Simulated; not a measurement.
# HCl (Fmmm): phonons up a ladder of methods, part 2 of 4

Which level is worth its cost for the vibrations of HCl (Fmmm)?

DFT PBEsol, scalar-relativistic, plane waves, PAW (the session's first sound run).

So far. Step 4 (Tight relaxation): The forces vanish by symmetry and the pressure is -0.001 GPa, within the tolerances set. The cell now holds 21.77 Å³/atom. Within 0.01 Å the structure now has space group I4/mmm, not the Fmmm of the start.

The database entry behind the starting cell is an old determination (1933), so it need not match the best structure at ambient conditions.

### Step 5. Phonons at this level, level PBEsol, PAW

Phonons at the base level, against which the other rungs are read.

input.yaml reads:

```yaml
crystal:
  lattice:
    - [0.0, 3.7676014289, 3.7677659897]
    - [1.5335270859, 0.0, 3.7677659897]
    - [1.5335270859, 3.7676014289, 0.0]
  atoms:
    - { symbol: H, position: [0.0, 0.0, 0.0] }
    - { symbol: Cl, position: [0.5, 0.5, 0.5] }
kpoints:
  mp_grid: { grid: [8, 8, 8] }
hamiltonian:
  xc: pbesol
scf:
  occupations: { method: fixed }
output:
  eigenvalues: true
phonons:
  method: dfpt
  dielectric: true
  rigid_motions: translations
  raman: true
  qmesh: [2, 2, 2]
  temperatures: { t_max: 1000, t_step: 50 }
  qpath:
    path:
      - [[0.0, 0.0, 0.0], [-0.49997816, 1.092e-05, -0.49998908], [4.368e-05, 0.50002184, -0.49997816], [0.0, 0.0, 0.0], [0.0, 0.33283312, 0.33283312]]
      - [[4.368e-05, 0.66718872, -0.33281128], [4.368e-05, 0.50002184, -0.49997816]]
      - [[-0.49997816, 1.092e-05, -0.49998908], [-0.49997816, 0.25001092, -0.24998908], [2.184e-05, 0.50001092, 1.092e-05], [0.0, 0.0, 0.0]]
    npoints: 10
```

The run is started by

```
> dft run input.yaml --threads 4 --pin off --max-ram 7168MiB --backend cpu --events-out ev --progress --plain --runs-dir out
```

Numbers of over 12 decimals in the logs are rounded to 6 here.

The log of the run:

```text
Warning: 8 symmetry operations that the atoms keep within the bar at which the run's group was sought (crystal.symmetry.tolerance 1.0e-5, or twice it) were not taken beside the 8 unitary ones that the detection took (of a slab, those that keep its plane). If the more symmetric cell is meant, write the vectors of crystal.lattice to more decimals, or, with the positions in fractional coordinates, give it by lengths and [...]
[...]
Crystal: 2 atoms, lattice volume = 43.538 Å³
Basis set: ecut = 420 eV, 821 PW (Γ), exchange–correlation on 72×72×72 points (8 copies of the dense FFT grid, shifted against one another)
Bands: 8, of which v1, the nominal top of the filled ones, is band 4 counted from 1 (3 counted from 0)
Symmetry: 8 space group operations
k-points: 260 of 512 (irreducible under 1 space group operation, time reversal used)
[...]
SCF iter   1: F=—  HF=-1076.903370 eV  |F-HF|=—  |Δ(HF+E_count)|=         —  Δρ=6.73e-3  dr2=9.04e-3  ethr=1.77e-3  ⟨swp⟩=5.2  Hψ=14813  notcnv=0  defer=476
[...]
SCF iter   7: F=-1076.902002 eV  HF=-1076.902002 eV  |F-HF|=2.05e-12  |Δ(HF+E_count)|=  7.34e-10  Δρ=1.41e-7  dr2=8.48e-12  ethr=1.25e-12  ⟨swp⟩=7.5  Hψ=15597  notcnv=0
SCF 1 converged in 7 iterations: F = -1076.902002 eV  dr2 = 8.48e-12
[...]
NSCF: frozen V_eff on 1 k-points
DFPT response loops at Γ: preconditioner auto → none (the input reference at scf.mixing.eps_inf says where Resta's filter doesn't serve); β = 0.50; Broyden in place of MSR1
── the response to a field inside a basis, on 20×20×20 k-points: an SCF that follows is theirs, and a resumed run solves both again ──
Bands: 5, of which v1, the nominal top of the filled ones, is band 4 counted from 1 (3 counted from 0)
k-points: 4000
[...]
Eigensolver: Dense (4000 Hₖ)
SCF iter   1: F=—  HF=-1076.914074 eV  |F-HF|=—  |Δ(HF+E_count)|=         —  Δρ=7.91e-4  dr2=1.47e-4  ethr=1.00e-1
[...]
SCF iter   5: F=-1076.914029 eV  HF=-1076.914029 eV  |F-HF|=9.21e-11  |Δ(HF+E_count)|=   2.83e-9  Δρ=6.89e-7  dr2=4.41e-11  ethr=2.66e-11
SCF 1 converged in 5 iterations: F = -1076.914029 eV  dr2 = 4.41e-11
[...]
WARN: field response: the Raman tensors and χ⁽²⁾ stand inside a basis, whose 20×20×20 points do not settle the susceptibility there: take them as unconverged, whatever they are read to err by, and compare with a denser kpoints.mp_grid
WARN: field response: inside a basis, on 20×20×20 points, no mesh in reach settles it: take ε∞, Z* and everything formed from them with what they may err, as stated (eps_inf_uncertainty, zstar_uncertainty_e), and compare with field_mesh: kpoints on a denser kpoints.mp_grid
WARN: field response: ε∞ stands inside a basis, on 20×20×20 points; the force constants stand on the 8×8×8 k-mesh, whose period is 9.34 times the interband length at k = (0.0000, -0.5000, -0.5000), direct gap 3.367 eV, under 14: take them and everything formed from them as unconverged, and compare with a denser kpoints.mp_grid
[...]
SCF converged after 7 iterations
Free energy (F): -1076.902002 eV
[...]
Internal energy: -1076.902002 eV  (E = F + TS)
E sigma→0 (E₀):  -1076.902002 eV
Fermi energy:    -2.491264 eV
[...]
--- Band table (eV; the first three rows and the last of 260) ---
[...]
--- Phonons (Γ-DFPT): 6 representative perturbations + reference, on 260 of 512 k-points (Σ response iterations 24) ---
  k mesh reduced under 1 symmetry operation, with k and −k counted as one. Each operation leaves every solved perturbation unchanged. A smaller set is not considered because the run solves the response to a homogeneous field
  ASR residual: 1.948e-4 → 0.000e0 eV/Å²; symmetrization residual: 6.526e-7 eV/Å²
  ASR residual per site (eV/Å²): 7.18e-5 1.95e-4
  Γ frequencies (cm⁻¹): -1973.84 -910.99 -910.98 0.00 0.00 0.00
  ε∞ (high-frequency dielectric tensor):
        7.553648    -0.000000    -0.000000
       -0.000000     1.886252     0.000000
       -0.000000     0.000000     1.886216
  softest optical mode at Γ: -1973.84 cm⁻¹; the repairs (sum rule, projections) moved no ω² at Γ by more than (4.52 cm⁻¹)²
  Born effective charges Z* (e; rows j = field, columns β = displacement):
    site 0:
         6.12233   -0.00000    0.00000
         0.00000    0.25481    0.00000
        -0.00000    0.00000    0.25505
    site 1:
        -6.12233    0.00000   -0.00000
        -0.00000   -0.25481   -0.00000
         0.00000   -0.00000   -0.25505
  Z* charge neutrality: 2.958e-2 e pre-enforcement
  solved inside a basis spanned on kpoints, on 20×20×20 k-points transformed towards the longest dipole, which do not settle them: ε∞ is read to err by 1.6e-1, Z* by 2.6e-1 e (field_mesh: kpoints solves on kpoints); Z* is corrected for what the basis lacks
  Raman tensors (in the event stream and the table raman_tensors.tsv): an entry may err by 1.2e-3 Å², one of the second-order susceptibility by 1.1e-19 pm/V (basis, points and sum rule); their sum over the sites missed zero by 2.239e-20 Å² ahead of its enforcement
  optical modes at Γ without the LO–TO term, one row a degenerate level:
      ω (cm⁻¹)  modes    IR ((D/Å)²/amu)  static Raman (Å⁴/amu)  depolarisation
      -1973.84      1           882.2910                 0.0000               —
       -910.99      1             1.5283                 0.0000               —
       -910.98      1             1.5312                 0.0000               —
  optical modes at Γ + LO–TO along q̂ = [1.0000, 0.0000, 0.0000]:
      ω (cm⁻¹)  modes    IR ((D/Å)²/amu)  static Raman (Å⁴/amu)  depolarisation
       -910.99      1             1.5283                 0.0000               —
       -910.98      1             1.5312                 0.0000               —
       1351.26      1           882.2910                 0.0000               —
  optical modes at Γ + LO–TO along q̂ = [0.0000, 1.0000, 0.0000]:
      ω (cm⁻¹)  modes    IR ((D/Å)²/amu)  static Raman (Å⁴/amu)  depolarisation
      -1973.84      1           882.2910                 0.0000               —
       -910.98      1             1.5312                 0.0000               —
       -888.93      1             1.5283                 0.0000               —
  optical modes at Γ + LO–TO along q̂ = [0.0000, 0.0000, 1.0000]:
      ω (cm⁻¹)  modes    IR ((D/Å)²/amu)  static Raman (Å⁴/amu)  depolarisation
      -1973.84      1           882.2910                 0.0000               —
       -910.99      1             1.5283                 0.0000               —
       -888.89      1             1.5312                 0.0000               —
--- Phonons (arbitrary-q DFPT): 5 irreducible q on the 2×2×2 mesh ---
  q = [0.0000, 0.0000, 0.0000] (star 1, of the zone-centre solve; hermiticity 6.33e-8, symmetrization 2.23e-8): -1973.84 -910.99 -910.98 -0.00 0.00 0.00
  q = [0.0000, 0.0000, -0.5000] (star 4, 6 solved perturbations on 260 of 512 k-point pairs; hermiticity 1.56e-8, symmetrization 3.54e-15): -165.11 -164.67 455.54 647.55 653.25 1868.85
[...]
sum rule: each row above includes the acoustic sum rule's correction from the zone centre's row sums; it moved no ω² by more than (4.40 cm⁻¹)²
  mesh force constants: q→R imaginary residual 1.32e-48; ASR residual 1.948e-4 → 0.000e0 eV/Å²; symmetrization residual 1.421e-14 eV/Å²
  interpolated dispersion: 84 rows × 6 modes
  density of states and harmonic sums: on the 24×24×24 q-mesh, interpolated from the force constants of a 2×2×2 supercell (with the dipole–dipole term)
  largest difference from the sums on the solved wave vectors: F 1.43e-1 eV, S 2.17e-4 and C_V 7.94e-5 eV/K
  zero-point energy: 0.120363 eV/cell   skipped modes (ω ≤ 0): 4576, of them read as no rigid motion or as one in doubt: 4573 (2.288e0 modes/cell left out, lowest -1973.85 cm⁻¹)   left out of the sums: 3.81e-1 of the cell's modes: C_V's classical limit lies that fraction below 3 k_B per atom; for a crystal, a wire or a layer, F and S can be off by more, and a phonons.interpolated_qmesh denser along its periods is the remedy for the sampling
```

The job ended after 15 min (4 threads of Arm Neoverse V2, shared host; peak memory 5.8 GiB; 45 min of CPU time).

This step gave:

```yaml
sum_rule_residual_before_enforcement: 1.95e-4 eV/Å²
miss_of_the_charge_sum_rule: 0.02958 e
estimated_error_of_the_dielectric_tensor: 0.1595
estimated_error_of_the_born_charges: 0.2597 e
lowest_frequency_on_the_path: -1974 cm⁻¹
point_group: mmm
highest_frequency_on_the_path_or_at_a_solved_wavevector: 1945 cm⁻¹
highest_optical_mode_at_the_zone_centre_no_lo_to_term: -911.0 cm⁻¹
lowest_optical_zone_centre_mode: -1974 cm⁻¹
mean_high_frequency_dielectric_constant: 3.775
largest_born_charge_third_of_the_trace: 2.211 e
top_of_the_zone_centre_spectrum_with_the_field: 1351 cm⁻¹
lowest_mode_on_the_q_mesh_acoustic_modes_at_gamma_apart: -1974 cm⁻¹
```

Without the LO-TO term. Patterns of degenerate modes are one choice out of their space. Modes at Γ, with each element's share of the kinetic energy (negative means imaginary):

```tsv
mode	frequency (cm⁻¹)	symmetry	H %	Cl %
1	-1973.8	B3u	97	3
2	-911.0	not assigned	97	3
3	-911.0	not assigned	97	3
4	0.0	acoustic	3	97
5	0.0	acoustic	3	97
6	0.0	acoustic	3	97
```

Displacements in mode 1 (-1973.8 cm⁻¹), the largest set to 1:
```
H1   1.00  0.00  0.00
Cl2 -0.03  0.00  0.00
```

Displacements in mode 3 (-911.0 cm⁻¹), the largest set to 1:
```
H1   0.00  0.00  1.00
Cl2  0.00  0.00 -0.03
```

Interpolated from a 2×2×2 q mesh, rough between the solved points, with the LO-TO term (at Γ the limit along the path; where Γ stands inside the path, tables give the limit on arrival). Phonon branches along the path, in cm⁻¹:

```tsv
point	branch 1	branch 2	branch 3	branch 4	branch 5	branch 6
Γ	-1974	-911	-889	0	0	0
halfway	-1974	-912	-889	-4	20	26
X	-1974	-913	-889	-6	28	36
halfway	-1974	-904	-894	26	35	36
M	-1974	-897	-897	36	36	40
halfway	-1974	-908	-891	21	28	29
Γ	-1974	-911	-889	0	0	0
halfway	-235	-235	303	377	377	1945
Z	-228	-228	309	386	386	1786
jump to Z0	-228	-228	309	386	386	1786
halfway	-716	-716	-146	70	70	321
M	-1974	-897	-897	36	36	40
jump to X	-1974	-913	-889	-6	28	36
halfway	-491	-484	138	142	186	1628
P	-165	-165	455	650	650	1868
halfway	-165	-165	456	649	652	1868
N	-165	-165	456	648	653	1869
halfway	-490	-487	138	138	188	1823
Γ	-913	-911	0	0	0	1182
```

The phonon branches as a text plot (rows in cm⁻¹; labels by their first letter):

```
   1863 |                       ********         ************
   1700 |                      *                *            *
   1537 |                               *                     *
   1374 |                     *                                *
   1210 |                                      *                *
   1047 |                                *
    884 |
    720 |                           **              *****
    557 |                          *  *           **     **
    394 |                         ******         **********
    231 |                        **    **       *          **
     67 |************************        ********           *****
    -96 |                           **             *******
   -259 |                         **  **         **       **
   -423 |                        *      *       *           *
   -586 |                       *        *     *             *
   -749 |                      *          *   *               *
   -913 |**********************            ****                **
  -1076 |                                 *
  -1239 |                                     *
  -1402 |
  -1566 |
  -1729 |                                  * *
  -1892 |*********************              *
         Γ     X     M       Γ        Z|Z  M|X      P   N       Γ
```

Optical modes at the zone centre, without and with the macroscopic field of the longitudinal modes; each column is sorted by frequency, so a row need not hold one and the same mode. Modes with and without the field, by row:

```tsv
rank among optical modes	no field (cm⁻¹)	q along (1, 0, 0) (cm⁻¹)	q along (0, 1, 0) (cm⁻¹)
1	-1974	-911	-1974
2	-911	-911	-911
3	-911	1351	-888.9
```

High-frequency dielectric tensor, which the program warns is not settled by the k meshes in reach. Tensor:

```tsv
	x	y	z
x	7.554	0	0
y	0	1.886	0
z	0	0	1.886
```

Born charge (rows field, columns displacement) (e), principal values of the symmetric part by kind of site:

```tsv
atom	atoms with these values	low	middle	high	mean
H1	1	0.25	0.26	6.12	2.21
Cl2	1	-6.12	-0.26	-0.25	-2.21
```

In full for Cl2:

```
-6.12  0.00  0.00
 0.00 -0.25  0.00
 0.00  0.00 -0.26
```

Acoustic zeros apart, the lowest mode solved is imaginary, 1973.8i cm⁻¹, so the energy falls along it.

The log warns of the k mesh: “the force constants stand on the 8×8×8 k-mesh, whose period is 9.34 times the interband length at k = (0.0000, -0.5000, -0.5000), direct gap 3.367 eV, under 14: take them and everything formed from them as unconverged”.

### Step 6. Relaxation at the next level, level LDA, PAW

LDA is the simplest rung. It overbinds, so a smaller cell is to be expected. The cell is relaxed at this level first, starting from the base cell; the level goes from PBEsol, PAW to LDA, PAW.

This step: DFT LDA, scalar-relativistic, plane waves, PAW.

input.yaml, the sections that differ from step 5:

```yaml
hamiltonian:
  xc: lda
output:
  forces: true
  stress: true
  eigenvalues: true
relax:
  adjacent_minimum: "off"
  f_tol: 0.001
  max_steps: 60
  cell: { stress_tol: 0.01 }
# crystal, kpoints, scf: as in step 5
# phonons: removed
```

The log of the run:

```text
[...]
Crystal: 2 atoms, lattice volume = 43.538 Å³
Basis set: ecut = 420 eV, 821 PW (Γ)
Bands: 8, of which v1, the nominal top of the filled ones, is band 4 counted from 1 (3 counted from 0)
Symmetry: 8 space group operations
[...]
k-points: 95 of 512
[...]
P = ⅓ Tr σ = -0.0001 GPa (-0.001 kbar)
--- Band table (eV; the first three rows and the last of 95) ---
[...]
--- Relaxed structure (8 steps of the walk, 8 accepted, 2 SCFs on fresh bases) ---
[...]
cell:  # Å, volume = 32.7615 Å³
    - [0, 3.271663, 3.271658]
    - [1.530374, 0, 3.271658]
    - [1.530374, 3.271663, 0]
  atoms:
    - { symbol: H, position: [0, 0, 0] }
    - { symbol: Cl, position: [0.500000, 0.500000, 0.5] }
[key lines of the parts left out:]
SCF converged after 6 iterations
Free energy (F): -1060.108331 eV
Fermi energy:    -0.444873 eV
```

It took 5.7 s on 4 threads; peak memory 0.32 GiB.

The steps of the relaxation:

```tsv
step	energy less that of the first step (eV)	largest force component (eV/Å)	pressure (GPa)	volume (Å³)
1	0.0000	0.0000	-0.77	43.54
2	-0.0076	0.0000	-0.61	42.01
3	-0.0279	0.0000	-0.32	37.82
4	-0.0417	0.0000	-0.01	33.98
5	-0.0430	0.0000	-0.04	33.06
6	-0.0431	0.0000	0.00	32.92
7	-0.0431	0.0000	0.00	32.90
8*	-0.0414	0.0000	-0.02	32.90
9	-0.0415	0.0000	0.00	32.76
10*	-0.0415	0.0000	0.00	32.76
```

Relaxation steps marked * repeat the geometry before them on a plane-wave basis chosen anew for their cell, so energy and pressure can jump there.

The run keeps the 8 symmetry operations that it works with, so distortions that break them were not tested.

```tsv
cell as run	before	after	change
a (Å)	5.328	4.627	-13.2 %
b (Å)	4.068	3.612	-11.2 %
c (Å)	4.068	3.612	-11.2 %
α (°)	81.83	79.66	-2.7 %
β (°)	49.09	50.17	+2.2 %
γ (°)	49.08	50.17	+2.2 %
volume (Å³/atom)	21.77	16.38	-24.8 %
```

Final coordinates:

```xyz
2
Lattice="0.0000 3.2717 3.2717 1.5304 0.0000 3.2717 1.5304 3.2717 0.0000" Properties=species:S:1:pos:R:3 pbc="T T T"
H     0.0000    0.0000    0.0000
Cl    1.5304    3.2717    3.2717
```

Numbers from this step:

* pressure: -1.33e-4 GPa
* gap on the k-mesh: 2.337 eV
* volume per atom: 16.38 Å³
* direct gap on mesh: 2.741 eV

The volume is 16.38 Å³/atom, -24.8 % against the base level.

The cell shrank by 24.8 % in volume.

### Step 7. Phonons at this level, level LDA, PAW

Phonons at this level's own cell.

input.yaml reads:

```yaml
crystal:
  lattice:
    - [0.0, 3.271663167, 3.2716584761]
    - [1.5303742453, 0.0, 3.2716584761]
    - [1.5303742453, 3.271663167, 0.0]
  atoms:
    - { symbol: H, position: [0.0, 0.0, 0.0] }
    - { symbol: Cl, position: [0.5, 0.5, 0.5] }
kpoints:
  mp_grid: { grid: [8, 8, 8] }
hamiltonian:
  xc: lda
scf:
  occupations: { method: fixed }
output:
  eigenvalues: true
phonons:
  method: dfpt
  dielectric: true
  rigid_motions: translations
  raman: true
  qmesh: [2, 2, 2]
  temperatures: { t_max: 1000, t_step: 50 }
  qpath:
    path:
      - [[0.0, 0.0, 0.0], [0.49999928, 0.49999964, -3.6e-07], [-1.43e-06, 0.49999928, -0.50000072], [0.0, 0.0, 0.0], [0.0, -0.35940288, -0.35940288]]
      - [[-1.43e-06, 0.35940216, -0.64059784], [-1.43e-06, 0.49999928, -0.50000072]]
      - [[0.49999928, 0.49999964, -3.6e-07], [0.49999928, 0.24999964, -0.25000036], [-7.2e-07, -3.6e-07, -0.50000036], [0.0, 0.0, 0.0]]
    npoints: 10
```

The log of the run:

```text
Warning: crystal.lattice, of which some number shows no typed digit to judge by, misses the space group found at crystal.symmetry.tolerance 1.0e-5 by more than rounding, which is why this is a warning: the operation that it misses by the most changes a squared length by the fraction 2.87e-6, and from 1e-6 on that is taken for a strain and not for rounding. The run uses the lattice that is a stretch of the typed one,  [...]
[...]
-882.62      1             1.9891                 0.0000               —
--- Phonons (arbitrary-q DFPT): 4 irreducible q on the 2×2×2 mesh ---
[...]
q = [0.0000, 0.0000, -0.5000] (star 4, 4 solved perturbations in 820 linear systems a pass and spin channel, the states on 260 of 512 k-point pairs; hermiticity 1.28e-9, symmetrization 6.07e-15): -151.70 -151.66 455.19 605.79 618.29 1894.08
[...]
interpolated dispersion: 84 rows × 6 modes
[...]
[key lines of the parts left out:]
SCF converged after 7 iterations
Free energy (F): -1060.108331 eV
Fermi energy:    -0.444876 eV
```

Run time: 4.9 min. Hardware: 4 threads; peak memory 3.7 GiB.

Without the LO-TO term. Patterns of degenerate modes are one choice out of their space. Modes at Γ, with each element's share of the kinetic energy (negative means imaginary):

```tsv
mode	frequency (cm⁻¹)	symmetry	H %	Cl %
1	-1874.6	A2u	97	3
2	-913.6	Eu	97	3
3	-913.6	Eu	97	3
4	0.0	acoustic	3	97
5	0.0	acoustic	3	97
6	0.0	acoustic	3	97
```

The highest optical mode at the zone centre (no LO-TO term) is -913.6 cm⁻¹, -2.6 cm⁻¹ against the base run, at a volume -24.8 % from the base. Acoustic zeros apart, the lowest mode solved is imaginary, 1877.7i cm⁻¹, so the energy falls along it.

The log warns of the k mesh: “the force constants stand on the 8×8×8 k-mesh, whose period is 9.28 times the interband length at k = (0.0000, -0.5000, -0.5000), direct gap 3.335 eV, under 14: take them and everything formed from them as unconverged”.

(Part 2 of 4 ends here.)

[Logs are printed without paths, hosts, clocks, repeated set-up lines and the standing remarks that a program may print on its own settings, such as how far it seeks lower states.]

[Hosts, paths, dates, database ids (printed as entryN), source tags and the programs' standing remarks are cut or masked in the printed files.]
